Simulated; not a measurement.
# MgSiN2 (Pna2_1): the dielectric response by several routes

Wanted: ε∞ of MgSiN2 (Pna2_1) from perturbation theory, a sum over states and the RPA step of G0W0, with cost.

Program: an electronic-structure code. Level of theory: linear response on LDA, plane waves, PAW. Results are calculated unless marked as measured.

This is a report of a sequence of runs, with most program output left out.

## 1. The starting structure

It takes space group Pna2_1 (No. 33, orthorhombic). The conventional cell has a = 5.271 Å, b = 6.469 Å, c = 4.984 Å, α = 90.00°, β = 90.00°, γ = 90.00°. Mg has 4 N at 2.06 to 2.13 Å nearest. Nearest to Si lie 4 N at 1.73 to 1.77 Å. N has 2 Si at 1.73 to 1.74 Å and 2 Mg at 2.06 to 2.07 Å nearest. Nearest to N lie 2 Si at 1.76 to 1.77 Å and 2 Mg at 2.10 to 2.13 Å. Farther neighbours and most contacts between anions are not listed.

Structure file:

```xyz
16
Lattice="5.2708 0.0000 0.0000 0.0000 6.4692 0.0000 0.0000 0.0000 4.9840" Properties=species:S:1:pos:R:3 pbc="T T T"
Mg    0.4453    4.0274    4.9172
Mg    4.8255    2.4418    2.4252
Mg    2.1901    0.7928    2.4252
Mg    3.0807    5.6764    4.9172
Si    0.3653    0.8080    0.0000
Si    4.9055    5.6612    2.4920
Si    2.2701    4.0426    2.4920
Si    3.0007    2.4266    0.0000
N     0.2559    0.6186    1.7304
N     5.0149    5.8506    4.2225
N     2.3795    3.8532    4.2225
N     2.8913    2.6160    1.7304
N     0.5724    4.2390    2.0444
N     4.6984    2.2301    4.5364
N     2.0630    1.0045    4.5364
N     3.2077    5.4647    2.0444
```

The cell and positions come from the Crystallography Open Database and are kept as given unless a step says otherwise.

## 2. Response to a homogeneous field

The response to a uniform field gives ε∞, a yardstick for the screening that GW builds on its mesh.

This step: dielectric response by perturbation theory, LDA, plane waves, PAW; PAW set soft_1.

Input file input.yaml:

```yaml
crystal:
  lattice:
    - [5.27078, 0.0, 0.0]
    - [0.0, 6.46916, 0.0]
    - [0.0, 0.0, 4.98401]
  atoms:
    - { symbol: Mg, position: [0.08448, 0.62255, 0.9866] }
    - { symbol: Mg, position: [0.91552, 0.37745, 0.4866] }
    - { symbol: Mg, position: [0.41552, 0.12255, 0.4866] }
    - { symbol: Mg, position: [0.58448, 0.87745, 0.9866] }
    - { symbol: Si, position: [0.0693, 0.1249, 0.0] }
    - { symbol: Si, position: [0.9307, 0.8751, 0.5] }
    - { symbol: Si, position: [0.4307, 0.6249, 0.5] }
    - { symbol: Si, position: [0.5693, 0.3751, 0.0] }
    - { symbol: "N", position: [0.04855, 0.09562, 0.3472] }
    - { symbol: "N", position: [0.95145, 0.90438, 0.8472] }
    - { symbol: "N", position: [0.45145, 0.59562, 0.8472] }
    - { symbol: "N", position: [0.54855, 0.40438, 0.3472] }
    - { symbol: "N", position: [0.10859, 0.65527, 0.4102] }
    - { symbol: "N", position: [0.89141, 0.34473, 0.9102] }
    - { symbol: "N", position: [0.39141, 0.15527, 0.9102] }
    - { symbol: "N", position: [0.60859, 0.84473, 0.4102] }
kpoints:
  mp_grid: { grid: [4, 4, 4] }
hamiltonian:
  xc: lda
  pseudopotentials: { kind: paw, paw: { folder: soft_1 }, xc_functional: pbe }
scf:
  occupations: { method: fixed }
dielectric: {}
```

The run is started by

```console
> dft run input.yaml --threads 3 --pin off --max-ram 92160MiB --backend cuda --events-out ev --progress --plain --runs-dir out --devices 1 --max-vram 13GiB
```

Wall time 40 s (1 × NVIDIA H100 80GB HBM3 (shared by 6 runs) with 3 threads of AMD EPYC 7R13 (Zen 3), shared host); peak memory 2.7 GiB.

Numbers from this step:

| Property | Result |
| --- | --- |
| stated error of ε∞ | 0.016 |

One over ε∞ averages 0.23, near the quarter of exact exchange in PBE0.

High-frequency dielectric tensor:

```
4.38 0.00 0.00
0.00 4.32 0.00
0.00 0.00 4.44
```

Born effective charge (e), principal values of the symmetric part by kind of site:

```tsv
atom	atoms with these values	low	middle	high	mean
Mg1	4	1.90	1.93	2.08	1.97
Si5	4	3.05	3.13	3.19	3.12
N9	4	-3.36	-2.25	-1.98	-2.53
N13	4	-3.30	-2.35	-2.04	-2.56
```

In full for Mg1:

```
 1.90  0.03 -0.02
-0.04  1.93  0.00
-0.03 -0.04  2.07
```

## 3. Independent-particle spectrum

The independent-particle spectrum shows where the oscillator strength lies, before excitons and local fields.

This step: independent-particle optics on LDA, plane waves, PAW; PAW set soft_1.

input.yaml: that of step 2 with these lines changed.

```diff
@@ -23,3 +23,3 @@
 kpoints:
-  mp_grid: { grid: [4, 4, 4] }
+  mp_grid: { grid: [4, 4, 6] }
 hamiltonian:
@@ -29,2 +29,4 @@
   occupations: { method: fixed }
-dielectric: {}
+  n_extra_bands: 116
+output:
+  optics: { e_range: [0, 25], de: 0.1, sigma: 0.2 }
```

Wall time 72 s (1 × NVIDIA H100 80GB HBM3 (shared by 6 runs) with 3 threads); peak memory 3.3 GiB.

Numbers from this step:

```yaml
eps_infinity_without_local_fields_xx_yy_zz: 4.615, 4.569, 4.665
electrons_in_the_f_sum_xx_yy_zz: 58.31, 58.57, 58.31
bands_in_the_explicit_sum_the_static_value_is_completed_to_all_bands: 164
```

The sum gives ε∞ = 4.61, 4.57 and 4.66 without local fields.

Independent particles, no local fields, Gaussian width 0.2 eV. ε₂ against photon energy; read off at these points:

```tsv
photon energy (eV)	xx	yy	zz
4.00	0	0	0
4.50	0.00851	6.7e-4	0.0502
5.00	0.509	0.332	0.747
5.50	2.67	2.31	2.70
6.00	4.23	4.32	4.25
6.50	6.04	5.87	6.67
6.80	6.62	7.23	8.53
7.00	6.93	6.13	7.88
7.50	6.22	5.92	6.34
8.00	5.91	5.83	5.44
8.50	6.62	5.70	5.41
8.60	6.70	5.84	5.40
9.00	6.15	5.82	5.03
9.50	5.65	6.44	5.53
10.00	5.12	5.85	6.17
10.50	4.92	5.35	5.86
11.00	4.55	5.37	5.27
11.50	3.90	4.77	4.54
12.00	4.26	4.56	4.08
12.50	4.12	3.96	4.24
13.00	3.69	3.33	3.35
13.50	3.32	2.90	2.77
14.00	2.52	3.00	2.77
14.50	2.36	2.54	2.42
15.00	2.13	2.04	1.90
15.50	1.61	1.56	1.51
16.00	1.30	1.30	1.23
16.50	1.10	0.975	0.993
17.00	0.944	0.807	0.871
17.50	0.785	0.699	0.775
18.00	0.685	0.643	0.672
18.50	0.664	0.528	0.572
19.00	0.551	0.477	0.536
19.50	0.445	0.434	0.475
20.00	0.401	0.445	0.447
20.50	0.377	0.414	0.383
21.00	0.392	0.387	0.386
21.50	0.350	0.350	0.386
22.00	0.367	0.388	0.372
22.50	0.373	0.394	0.343
23.00	0.358	0.382	0.337
23.50	0.301	0.348	0.339
24.00	0.299	0.348	0.314
24.50	0.321	0.367	0.305
25.00	0.380	0.370	0.314
```

Independent particles, no local fields, Gaussian width 0.2 eV. Table of loss function by photon energy; read off at these points:

```tsv
photon energy (eV)	xx	yy	zz
4.0	0	0	0
5.0	0.00847	0.00573	0.0118
6.0	0.0519	0.0556	0.0497
7.0	0.0914	0.111	0.102
8.0	0.129	0.126	0.144
9.0	0.152	0.139	0.166
10.0	0.192	0.168	0.153
11.0	0.220	0.186	0.189
12.0	0.234	0.207	0.242
13.0	0.249	0.260	0.242
14.0	0.306	0.290	0.299
15.0	0.331	0.303	0.325
16.0	0.434	0.382	0.413
17.0	0.593	0.556	0.645
18.0	0.883	0.889	0.916
19.0	1.25	1.54	1.41
20.0	2.17	2.18	2.04
20.4	2.66	2.37	2.51
20.7	2.57	2.47	2.61
21.0	2.52	2.54	2.55
21.4	2.66	2.59	2.45
22.0	2.24	2.01	2.39
23.0	2.02	1.88	2.01
24.0	1.52	1.57	1.74
25.0	1.27	1.49	1.42
```

## 4. RPA screening from the G0W0 run

G0W0 replaces the xc potential by the self-energy, built once from these orbitals. Only a window of levels is corrected, while the sums run over the empty bands that the input names. This step takes PAW set soft_1 files.

This step: G0W0 on LDA, plane waves, PAW; PAW set soft_1.

input.yaml: that of step 3 with these lines changed.

```diff
@@ -23,3 +23,3 @@
 kpoints:
-  mp_grid: { grid: [4, 4, 6] }
+  mp_grid: { grid: [4, 2, 4] }
 hamiltonian:
@@ -29,4 +29,7 @@
   occupations: { method: fixed }
-  n_extra_bands: 116
-output:
-  optics: { e_range: [0, 25], de: 0.1, sigma: 0.2 }
+gw:
+  n_empty_bands: 931
+  ecut_chi: 180.0
+  qp_bands: [v4, c4]
+  qp_kpoints: band_edges
+  screening: { model: contour_deformation }
```

It took 78 s on 1 × NVIDIA H100 80GB HBM3 (shared by 6 runs) with 3 threads; peak memory 4.2 GiB; 2 min of CPU time.

Numbers from this step:

```
bands summed                                 : 979
RPA ε∞ on this mesh (eigenvalues)            : 4.194, 4.203, 4.251
plane waves in the screening matrix          : 931
G0W0 gap on the mesh                         : 5.775 eV
k of the valence top                         : 0, -0.5, -0.5
k of the conduction bottom                   : 0, 0, 0
starting gap on the mesh                     : 4.128 eV
least direct G0W0 gap on the computed points : 6.259 eV
```

The gap on the mesh goes from 4.13 eV to 5.77 eV, a correction of +1.65 eV. Between the two edge states, bare exchange in place of the xc potential would open the gap by 8.64 eV, and correlation takes back 7.00 eV.

Mean over the mesh in bins of 0.25 1/Å. Static inverse dielectric function, diagonal against length of q+G:

```tsv
length of q+G (Å⁻¹)	static inverse dielectric function, diagonal
0.31	0.255
0.53	0.287
0.76	0.331
1.04	0.389
1.26	0.444
1.53	0.503
1.77	0.558
2.00	0.608
2.24	0.656
2.51	0.706
2.76	0.748
3.01	0.783
3.25	0.812
3.50	0.837
3.75	0.859
4.00	0.878
4.25	0.895
4.50	0.910
4.76	0.924
5.01	0.935
5.25	0.946
5.50	0.954
5.75	0.962
6.00	0.969
6.25	0.974
6.50	0.979
6.75	0.983
```

## 5. The values together

Times are wall times on 1 × NVIDIA H100 80GB HBM3 (shared by 6 runs) with 3 threads of AMD EPYC 7R13 (Zen 3), shared host, good to a factor of about two.

```tsv
method	mesh	ε∞, low	middle	high	mean	time
perturbation theory (local fields and xc kernel)	4×4×4 (response on 64 points)	4.32	4.38	4.44	4.38	40 s
sum over states (no local fields)	4×4×6	4.57	4.61	4.66	4.62	72 s
RPA with local fields, on the GW mesh	4×2×4	4.19	4.20	4.25	4.22	78 s
```

## 6. What came out

| Property | Result |
| --- | --- |
| perturbation theory (local fields and xc kernel) | 4.32, 4.38, 4.44 |
| sum over states (no local fields) | 4.57, 4.61, 4.66 |
| RPA with local fields, on the GW mesh | 4.19, 4.20, 4.25 |

In words: Mean Born effective charge: Mg1 1.97, Si5 3.12, N9 -2.53, N13 -2.56 e. The ε₂ (xx) has its highest peak at 7 eV. The loss function (xx) has its highest peak at 20.4 eV. The sum without local fields gives 4.62 in the mean against 4.38 by perturbation theory; local fields lower ε∞ and the xc kernel gives part of it back, though the sum also carries the error of its own mesh. The RPA values on the 4×2×4 mesh average 0.96 times those of perturbation theory (means 4.22 and 4.38). Without the xc kernel RPA should lie a little lower, as the mean does. LDA usually puts the gap too low, which tends to raise ε∞. Ions are clamped, so the lattice part of the static constant is not in these numbers.

[Paths, hosts, dates, memory and timing lines, banners, echoed tables and standing remarks are left out of the program output.]

[Logs are printed without paths, hosts, clocks, repeated set-up lines and the standing remarks that a program may print on its own settings, such as how far it seeks lower states.]

[Runs of the session that timed out or met a known fault of the program may be left out.]

[Cells called generated may have been cut or substituted from an entry of the Crystallography Open Database or the Materials Project.]

[Hosts, paths, dates, database ids (printed as entryN), source tags and the programs' standing remarks are cut or masked in the printed files.]
